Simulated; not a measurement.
**The hydrogen on a lattice site H_F in KF (Fm-3m) at charge −1**

How does the lattice of KF (Fm-3m) respond to H_F at charge −1, and which states lie at the filling edge? The model is a cell of 54 host atoms with 1 F taken out and 1 H put in.

Method: plane-wave PAW DFT, PBEsol; relaxation and single points of a defect supercell at fixed charge in a uniform background.

## Step 1: Set-up

The cell holds 54 atoms: 27 K, 26 F and 1 H. Cell: a = 11.262 Å, b = 11.262 Å, c = 11.262 Å, α = 60.0°, β = 60.0°, γ = 60.0°. It derives from KF (space group Fm-3m). Nearest the centre at fractional (0.500, 0.500, 0.500): H28 at 0.00 Å, K29 at 2.65 Å, K35 at 2.65 Å, K51 at 2.65 Å, K47 at 2.65 Å, K45 at 2.65 Å, K33 at 2.65 Å, F12 at 3.75 Å. The cell carries charge −1.

As a file:

```xyz
54
Lattice="0.0000 7.9632 7.9632 7.9632 0.0000 7.9632 7.9632 7.9632 0.0000" Properties=species:S:1:pos:R:3 pbc="T T T"
K     0.0000    0.0000    0.0000
F     2.6544    2.6544    2.6544
K     2.6544    2.6544    0.0000
F     5.3088    5.3088    2.6544
K     5.3088    5.3088    0.0000
F     7.9632    7.9632    2.6544
K     2.6544    0.0000    2.6544
F     5.3088    2.6544    5.3088
K     5.3088    2.6544    2.6544
F     7.9632    5.3088    5.3088
K     7.9632    5.3088    2.6544
F    10.6177    7.9632    5.3088
K     5.3088    0.0000    5.3088
F     7.9632    2.6544    7.9632
K     7.9632    2.6544    5.3088
F    10.6177    5.3088    7.9632
K    10.6177    5.3088    5.3088
F    13.2721    7.9632    7.9632
K     0.0000    2.6544    2.6544
F     2.6544    5.3088    5.3088
K     2.6544    5.3088    2.6544
F     5.3088    7.9632    5.3088
K     5.3088    7.9632    2.6544
F     7.9632   10.6177    5.3088
K     2.6544    2.6544    5.3088
F     5.3088    5.3088    7.9632
K     5.3088    5.3088    5.3088
H     7.9632    7.9632    7.9632
K     7.9632    7.9632    5.3088
F    10.6177   10.6177    7.9632
K     5.3088    2.6544    7.9632
F     7.9632    5.3088   10.6177
K     7.9632    5.3088    7.9632
F    10.6177    7.9632   10.6177
K    10.6177    7.9632    7.9632
F    13.2721   10.6177   10.6177
K     0.0000    5.3088    5.3088
F     2.6544    7.9632    7.9632
K     2.6544    7.9632    5.3088
F     5.3088   10.6177    7.9632
K     5.3088   10.6177    5.3088
F     7.9632   13.2721    7.9632
K     2.6544    5.3088    7.9632
F     5.3088    7.9632   10.6177
K     5.3088    7.9632    7.9632
F     7.9632   10.6177   10.6177
K     7.9632   10.6177    7.9632
F    10.6177   13.2721   10.6177
K     5.3088    5.3088   10.6177
F     7.9632    7.9632   13.2721
K     7.9632    7.9632   10.6177
F    10.6177   10.6177   13.2721
K    10.6177   10.6177   10.6177
F    13.2721   13.2721   13.2721
```

The host's dielectric constants go in as inputs: 2.02 for the electrons alone, 6.21 with the ions, from a response run on this crystal (DFPT, PBEsol) at that run's own cell.

The cell's shortest repeat is 11.3 Å.

The run is spin-polarised, with the moment locked to 1 μB.

## Step 2: Relaxing the atoms, PBEsol

Each atom starts 0.05 Å or so off its site in a random direction: a symmetric start keeps its symmetry, and would miss off-centre moves and Jahn–Teller distortions. Forces are taken at one point at (¼, ¼, ¼). The cell holds 1 electron more than the neutral one, with a uniform background that keeps it neutral on the whole. The electron count is odd, so at least one spin is unpaired; this run locks the moment at 1 μB.

Contents of qm1_M1.relax/input.yaml:

```yaml
crystal:
  lattice:
    - [0.0, 2.6544134, 2.6544134]
    - [2.6544134, 0.0, 2.6544134]
    - [2.6544134, 2.6544134, 0.0]
  atoms:
    - { symbol: K, position: [0.0, 0.0, 0.0] }
    - { symbol: F, position: [0.5, 0.5, 0.5] }
  supercell: [3, 3, 3]
  defects: [{ substitution: { at: 27, symbol: H } }]
total_charge: -1
basis:
  ecutwfc: 420
  xc_grid: 2
hamiltonian:
  xc: pbesol
  pseudopotentials: { kind: paw, paw: { folder: soft_1 }, xc_functional: pbe }
kpoints:
  mp_grid: { grid: [1, 1, 1], shift: [0.25, 0.25, 0.25] }
magnetization:
  spin_polarized: true
  initial_magnetization: 1
  spin_locking: { lock_magnetization: hard }
scf:
  occupations: { method: fixed }
  max_iter: 100
output:
  forces: true
  charged_corrections: { epsilon: 2.02, static_epsilon: 6.21 }
relax:
  f_tol: 0.02
  max_steps: 80
  random_displacement: { amplitude: 0.05, seed: 1190 }
checkpoint:
  write: "../qm1_M1.relax.run"
  compress: false
  write_wavefunctions: true
  write_every: 100000
```

Started as:

```sh
$ dft run input.yaml --threads 4 --pin off --max-ram 7536MiB --backend cpu --events-out ev --progress --plain --runs-dir out
```

Numbers of over 12 decimals in the logs are rounded to 6 here.

The log of the run:

```text
[... repeated set-up lines and file paths are left out, and long positions are rounded to six places ...]
Engine: dft, x86_64-unknown-linux-gnu
Pseudopotentials: kind: paw
Pseudopotential: K, paw, valence charge 9, recommended cutoff 420 eV (normal), soft_1/K.paw
Pseudopotential: F, paw, valence charge 7, recommended cutoff 420 eV (normal), soft_1/F.paw
Pseudopotential: H, paw, valence charge 1, recommended cutoff 420 eV (normal), soft_1/H.paw
Functional definition: PBEsol
  exchange = pbesol_x
  correlation = pbesol_c
Crystal: 54 atoms, lattice volume = 1009.949 Å³
Basis set: ecut = 420 eV, 19795 PW (Γ), exchange–correlation on 160×160×160 points (8 copies of the dense FFT grid, shifted against one another)
Bands: 268, of which v1, the nominal top of the filled ones, is band 214 counted from 1 (213 counted from 0)
Symmetry: 1 space group operations
k-points: 1
Non-local potential: K, projectors of the file, l = 0: 3, l = 1: 2, l = 2: 2
Non-local potential: F, projectors of the file, l = 0: 2, l = 1: 2, l = 2: 1
Non-local potential: H, projectors of the file, l = 0: 2, l = 1: 1
PAW form: soft (Blöchl's): semilocal exchange-correlation on the pseudo side does not see the compensation charge
PAW frozen core: K, regenerated for the run's functional, and the local potential with it (the file was generated under x = pbe(κ = 0.804, μ = 0.219515), c = pbe(β = 0.066725))
PAW frozen core: F, regenerated for the run's functional, and the local potential with it (the file was generated under x = pbe(κ = 0.804, μ = 0.219515), c = pbe(β = 0.066725))
PAW one-centre angular grid: K, 110 points (default); XC on 64 Gauss nodes
PAW one-centre angular grid: F, 110 points (default); XC on 64 Gauss nodes
PAW one-centre angular grid: H, 110 points (default); XC on 64 Gauss nodes
Initial density: superposition of atomic densities (chi_scale 0.1, normalization cell, long waves kept (reshape's long-wave potential 0.44 eV rms))
Starting moments: Σ|m| = 1 μB on 54 of 54 sites
Initial wavefunctions: pseudopotential atomic-orbital guess
Functional: x = pbesol(κ = 0.804, μ = 0.123457), c = pbesol(β = 0.046)
SCF iter   1: F=—  HF=-61925.183127 eV  |F-HF|=—  |Δ(HF+E_count)|=         —  Δρ=1.16e-1 (↑1.16e-1 ↓1.15e-1)  dr2=4.87e2  dr2_m=4.02e-2  M=1.000 μB ∫|m|=1.027 μB  β_m=0.30  ethr=3.10e-3  ⟨swp⟩=5.0  Hψ=1562  notcnv=0  defer=102
preconditioner: auto → Resta (q_TF=auto, 2.364 Å⁻¹)  ε∞=3.3  [insulator: Δε(μ)=0.191 eV  Ē_g=14.945 eV  n_scr=228 (ndim 8)  ℏωp=22.6 eV  f_vac=0.000  ε∞_Penn≈3.3]
spin=Collinear: Resta preconditioning applied to the charge; magnetization (m = ρ↑ − ρ↓) channel mixes plain (no charge-response kernel on spin).
SCF iter   2: F=—  HF=-61827.121075 eV  |F-HF|=—  |Δ(HF+E_count)|=    9.81e1  Δρ=1.92e-2 (↑1.86e-2 ↓1.92e-2)  dr2=2.18e1  dr2_m=7.10e-3  M=1.000 μB ∫|m|=1.005 μB  β_m=0.32  ethr=3.10e-3  ⟨swp⟩=4.0  Hψ=1456  notcnv=0  defer=102
SCF iter   3: F=—  HF=-61822.771006 eV  |F-HF|=—  |Δ(HF+E_count)|=    4.35e0  Δρ=1.27e-2 (↑1.20e-2 ↓1.27e-2)  dr2=8.54e0  dr2_m=4.74e-3  M=1.000 μB ∫|m|=1.009 μB  β_m=0.61  ethr=3.10e-3  ⟨swp⟩=3.0  Hψ=1007  notcnv=0  defer=101
SCF iter   4: F=—  HF=-61820.766612 eV  |F-HF|=—  |Δ(HF+E_count)|=    2.00e0  Δρ=4.08e-3 (↑3.93e-3 ↓4.08e-3)  dr2=4.48e-1  dr2_m=3.20e-4  M=1.000 μB ∫|m|=1.028 μB  β_m=0.71  ethr=2.00e-3  ⟨swp⟩=3.5  Hψ=1012  notcnv=0  defer=104
SCF iter   5: F=—  HF=-61820.880026 eV  |F-HF|=—  |Δ(HF+E_count)|=   1.13e-1  Δρ=2.57e-3 (↑2.54e-3 ↓2.57e-3)  dr2=1.70e-1  dr2_m=5.58e-5  M=1.000 μB ∫|m|=1.036 μB  β_m=0.63  ethr=1.05e-4  ⟨swp⟩=4.5  Hψ=956  notcnv=0  defer=105
SCF iter   6: F=—  HF=-61820.877687 eV  |F-HF|=—  |Δ(HF+E_count)|=   2.34e-3  Δρ=4.30e-4 (↑4.30e-4 ↓4.22e-4)  dr2=7.87e-3  dr2_m=1.09e-5  M=1.000 μB ∫|m|=1.040 μB  β_m=0.82  ethr=3.98e-5  ⟨swp⟩=2.0  Hψ=949  notcnv=0  defer=105
SCF iter   7: F=—  HF=-61820.892508 eV  |F-HF|=—  |Δ(HF+E_count)|=   1.48e-2  Δρ=1.13e-4 (↑1.13e-4 ↓1.11e-4)  dr2=7.05e-4  dr2_m=1.72e-6  M=1.000 μB ∫|m|=1.042 μB  β_m=0.91  ethr=1.84e-6  ⟨swp⟩=3.5  Hψ=763  notcnv=0  defer=105
SCF iter   8: F=—  HF=-61820.893141 eV  |F-HF|=—  |Δ(HF+E_count)|=   6.34e-4  Δρ=6.37e-5 (↑6.37e-5 ↓6.25e-5)  dr2=1.14e-4  dr2_m=8.59e-8  M=1.000 μB ∫|m|=1.041 μB  β_m=0.85  ethr=1.65e-7  ⟨swp⟩=2.5  Hψ=813  notcnv=0  defer=105
SCF iter   9: F=—  HF=-61820.893152 eV  |F-HF|=—  |Δ(HF+E_count)|=   1.13e-5  Δρ=3.70e-5 (↑3.70e-5 ↓3.63e-5)  dr2=3.57e-5  dr2_m=2.92e-8  M=1.000 μB ∫|m|=1.041 μB  β_m=0.74  ethr=2.67e-8  ⟨swp⟩=2.0  Hψ=808  notcnv=0  defer=105
SCF iter  10: F=-61820.893152 eV  HF=-61820.893152 eV  |F-HF|=2.29e-7  |Δ(HF+E_count)|=   3.07e-7  Δρ=5.13e-6 (↑5.13e-6 ↓4.64e-6)  dr2=9.62e-7  dr2_m=7.83e-9  M=1.000 μB ∫|m|=1.041 μB  ethr=2.34e-9  ⟨swp⟩=2.0  Hψ=1354  notcnv=0
SCF 1 converged in 10 iterations: F = -61820.893152 eV  dr2 = 9.62e-7
  greatest PAW one-centre occupation: 0.987 electrons in one spin orbital (limit 2), on the K atom at site 38 (counted from 0), in its partial waves of l = 0
relax step   1: F+E_penalty+E_count = -61820.89315224 eV  Δ(F+E_penalty+E_count) = +0.000e0 eV  max|allowed force component| = 2.654e-1 eV/Å  Δτ_max = 0.0000 Å  (10 SCF iters, dr2 threshold 1.00e-5 eV, accepted)
[... the SCF cycles and remarks between the steps are left out from here to the last step ...]
relax step   2: F+E_penalty+E_count = -61820.95317754 eV  Δ(F+E_penalty+E_count) = -6.003e-2 eV  max|allowed force component| = 3.627e-1 eV/Å  Δτ_max = 0.1939 Å  (8 SCF iters, dr2 threshold 4.40e-6 eV, accepted)
relax step   3: F+E_penalty+E_count = -61821.11406379 eV  Δ(F+E_penalty+E_count) = -1.609e-1 eV  max|allowed force component| = 2.302e-2 eV/Å  Δτ_max = 0.0999 Å  (7 SCF iters, dr2 threshold 8.22e-6 eV, accepted)
SCF iter   1: F=—  HF=-61821.114839 eV  |F-HF|=—  |Δ(HF+E_count)|=         —  Δρ=3.44e-4 (↑3.44e-4 ↓3.32e-4)  dr2=3.78e-3  dr2_m=1.30e-6  M=1.000 μB ∫|m|=1.041 μB  β_m=0.30  ethr=1.18e-5  ⟨swp⟩=5.0  Hψ=962  notcnv=0  defer=104
SCF iter   2: F=—  HF=-61821.113981 eV  |F-HF|=—  |Δ(HF+E_count)|=   8.58e-4  Δρ=2.23e-4 (↑2.23e-4 ↓2.14e-4)  dr2=1.59e-3  dr2_m=5.98e-7  M=1.000 μB ∫|m|=1.041 μB  β_m=0.56  ethr=8.85e-7  ⟨swp⟩=1.0  Hψ=572  notcnv=0  defer=104
SCF iter   3: F=—  HF=-61821.113362 eV  |F-HF|=—  |Δ(HF+E_count)|=   6.18e-4  Δρ=3.24e-5 (↑3.24e-5 ↓3.23e-5)  dr2=1.87e-5  dr2_m=1.40e-8  M=1.000 μB ∫|m|=1.041 μB  β_m=0.67  ethr=3.71e-7  ⟨swp⟩=2.0  Hψ=806  notcnv=0  defer=104
SCF iter   4: F=—  HF=-61821.114818 eV  |F-HF|=—  |Δ(HF+E_count)|=   1.46e-3  Δρ=1.27e-5 (↑1.27e-5 ↓1.26e-5)  dr2=4.56e-6  dr2_m=1.18e-9  M=1.000 μB ∫|m|=1.041 μB  β_m=0.64  ethr=4.37e-9  ⟨swp⟩=2.0  Hψ=810  notcnv=0  defer=101
SCF iter   5: F=—  HF=-61821.114818 eV  |F-HF|=—  |Δ(HF+E_count)|=   6.86e-7  Δρ=3.60e-6 (↑3.59e-6 ↓3.60e-6)  dr2=6.93e-7  dr2_m=2.00e-10  M=1.000 μB ∫|m|=1.041 μB  β_m=0.70  ethr=1.07e-9  ⟨swp⟩=2.0  Hψ=808  notcnv=0  defer=101
SCF iter   6: F=-61821.114818 eV  HF=-61821.114818 eV  |F-HF|=4.07e-8  |Δ(HF+E_count)|=   4.49e-8  Δρ=1.37e-6 (↑1.35e-6 ↓1.37e-6)  dr2=5.63e-8  dr2_m=3.85e-11  M=1.000 μB ∫|m|=1.041 μB  ethr=2.34e-11  ⟨swp⟩=2.0  Hψ=1633  notcnv=0
SCF 4 converged in 6 iterations: F = -61821.114818 eV  dr2 = 5.63e-8
relax step   4: F+E_penalty+E_count = -61821.11481788 eV  Δ(F+E_penalty+E_count) = -7.541e-4 eV  max|allowed force component| = 2.691e-3 eV/Å  Δτ_max = 0.0080 Å  (6 SCF iters, accepted)
NSCF: frozen V_eff on 1 k-points
the search or the solves at the SCF's close seem to have found levels that the self-consistency loop had missed (the run counts 4). By its estimate they hold under 1e-12 electrons; where the run keeps them, the occupations were computed again with them
SCF converged after 6 iterations
Stability checked in part: among states of this total moment the steps that led to this state did not find it unstable. No probe was made; neither looks for a lower state of another moment (fixed_total_moment; see scf.lower_state_search)
Magnetization: 1.0000 μB (214.0000 up, 213.0000 down)
Absolute magnetization: 1.0457 μB (∫|ρ↑−ρ↓|, with the PAW one-centre terms)
Spin contamination: 0.0003 ħ² per cell (⟨S²⟩ above its minimum at these occupations)
Per-site moments (μB) at R_I (Å): [(0.00434167, 1.093545), (0.00273548, 1.094479), (0.0041632, 1.094007), [... 51 left out ...]
Free energy (F): -61821.114818 eV
Harris-Foulkes:  -61821.114818 eV  (|F-HF|=4.07e-8)
Internal energy: -61821.114818 eV  (E = F + TS)
E sigma→0 (E₀):  -61821.114818 eV
Fermi energy:    7.731284 (↑ 7.731284, ↓ 3.756250) eV
--- Per-component energies (eV) ---
  E_band       = -3321.736071
  E_kinetic    = 12059.895532
  E_local      = -29611.171182  (includes V_loc(G=0)·N_el)
  E_nonlocal   = 2640.163054
  E_hartree    = 10658.101127
  E_xc         = -5629.812891
  E_vxc        = -7039.042920  (∫ρ·V_xc dr)
  E_paw        = -25719.980911  (= ΣΔE_a)
  E_vpaw       = -2687.801565  (= ΣTr[D̂ρ^β])
  E_aug_tail   = 0.017102  (compensation charges beyond the density's cutoff)
  E_ewald      = -26222.343061
  E_core_change = 4.016412  (= ΣΔE_core)
  E_smearing   = -0.000000  (= −TS)
  E_closure    = -0.000000  (closes the sum)
  E_deformation_potential = -12.996011  (in the stress; not in F)
  Σ components = -61821.114818   (vs F -61821.114818, Δ=0.00e0)
--- Forces (eV/Å), atoms counted from 1 ---
  atom   1  K     -0.00037671    -0.00020404    -0.00119654
  atom   2  F      0.00115615     0.00010493    -0.00003071
  [... 9 atoms left out ...]
  atom  12  F      0.00063405    -0.00029657    -0.00024390
  [... 15 atoms left out ...]
  atom  28  H      0.00055493     0.00059304    -0.00065751
  atom  29  K      0.00037695    -0.00027816     0.00035661
  atom  30  F      0.00060882     0.00015526     0.00082483
  [... 1 atom left out ...]
  atom  32  F      0.00013529    -0.00042409     0.00096200
  atom  33  K     -0.00011858     0.00269182     0.00003659
  [... 1 atom left out ...]
  atom  35  K     -0.00130663     0.00102389     0.00018132
  [... 9 atoms left out ...]
  atom  45  K      0.00189486    -0.00011276    -0.00134996
  [... 1 atom left out ...]
  atom  47  K     -0.00045497    -0.00119935     0.00037153
  [... 3 atoms left out ...]
  atom  51  K      0.00053842     0.00084691    -0.00248851
  [... 3 atoms left out ...]
  max |Σ_I F_I| component: 1.05e-4 eV/Å
--- Charged-cell corrections in eV (Makov–Payne, q = -1.000 e, ε = 6.210) ---
  F (periodic)     = -61821.114818  (uncorrected; the corrections below are reported, never added to it)
  E_corr1          = +0.333762  (monopole, q²α_M/2εL)
  F Makov-Payne    = -61820.781056  (F + E_corr1; no measured alignment; for a localised charge, not one spread in a band: unchecked)
  no potential alignment in this run, which stands beside a crystal: run the host's input off dft write-host-input, and read the two finished runs by dft place-levels (neither reads a slab, a wire or a sheet, whose cell leaves a vacuum)
--- Band table (eV) ---
  k-point 0 ↑: bands = ["-24.4886", "-24.4429", "-24.4235", "-24.4233", [... 260 left out ...] "11.7871", "11.8752", "11.9008", "12.1372"]
  k-point 0 ↓: bands = ["-24.4827", "-24.4373", "-24.4180", "-24.4179", [... 260 left out ...] "11.8779", "11.9393", "11.9600", "12.1792"]
--- Relaxed structure (4 steps of the walk, 4 accepted, 0 SCFs on fresh bases) ---
  F+E_penalty+E_count = -61821.11481788 eV   max|allowed force component| = 2.691e-3 eV/Å
  atoms:
    - { symbol: K, position: [-0.000554, 0.000605, -0.000382] }
    - { symbol: F, position: [0.166045, 0.167126, 0.166278] }
    [... 9 atoms left out ...]
    - { symbol: F, position: [0.166376, 0.500504, 0.832753] }
    [... 15 atoms left out ...]
    - { symbol: H, position: [0.499451, 0.500603, 0.499552] }
    - { symbol: K, position: [0.330418, 0.331452, 0.668692] }
    - { symbol: F, position: [0.499248, 0.500328, 0.832821] }
    [... 1 atom left out ...]
    - { symbol: F, position: [0.499361, 0.833609, 0.166612] }
    - { symbol: K, position: [0.330269, 0.669638, 0.330550] }
    [... 1 atom left out ...]
    - { symbol: K, position: [0.330328, 0.669635, 0.668729] }
    [... 9 atoms left out ...]
    - { symbol: K, position: [0.668534, 0.331465, 0.330540] }
    [... 1 atom left out ...]
    - { symbol: K, position: [0.668460, 0.331501, 0.668749] }
    [... 3 atoms left out ...]
    - { symbol: K, position: [0.668506, 0.669707, 0.330523] }
    [... 3 atoms left out ...]
```

Elapsed: 1.7 min, on 4 threads of Intel Xeon Platinum 8259CL at 2.50GHz (Skylake/Cascade Lake), shared host; peak memory 3 GiB; 6.5 min of CPU time.

Step by step:

```csv
step,energy less that of the first step (eV),largest force component (eV/Å)
1,0.0000,0.2654
2,-0.0600,0.3627
3,-0.2209,0.0230
4,-0.2217,0.0027
```

The atoms that moved most (Å, from the sites as typed, ahead of the random displacement, the mean shift of all atoms taken out):

```csv
atom,dx,dy,dz,length
K51,0.000,-0.001,0.039,0.039
K33,0.000,-0.039,0.000,0.039
K45,-0.039,0.000,0.000,0.039
K35,0.038,0.000,0.000,0.038
K47,0.000,0.038,0.000,0.038
K29,0.000,0.000,-0.038,0.038
F26,0.004,0.003,0.002,0.005
F22,0.003,0.003,0.003,0.005
```

The largest force component ends at 0.0027 eV/Å, within the tolerance of 0.02 eV/Å. The energy fell by 0.22 eV, counted from the randomly displaced start.

Neighbours of H28 at the end:

```csv
atom,distance (Å)
K45,2.693
K51,2.693
K29,2.693
K33,2.693
K47,2.693
K35,2.693
F26,3.748
F34,3.749
F46,3.749
F10,3.750
F44,3.750
F32,3.750
F22,3.750
F30,3.750
F16,3.751
F40,3.751
```

[end of part 1 of 3]

[Logs are printed without paths, hosts, clocks, repeated set-up lines and the standing remarks that a program may print on its own settings, such as how far it seeks lower states.]

[Hosts, paths, dates, database ids (printed as entryN), source tags and the programs' standing remarks are cut or masked in the printed files.]

[A defect's name tells the site on which it was built; relaxed atoms can leave that site.]

[For some hosts the program warned that the k-mesh of the response run may be too coarse for force constants and the static dielectric constant; such warnings are not shown here.]
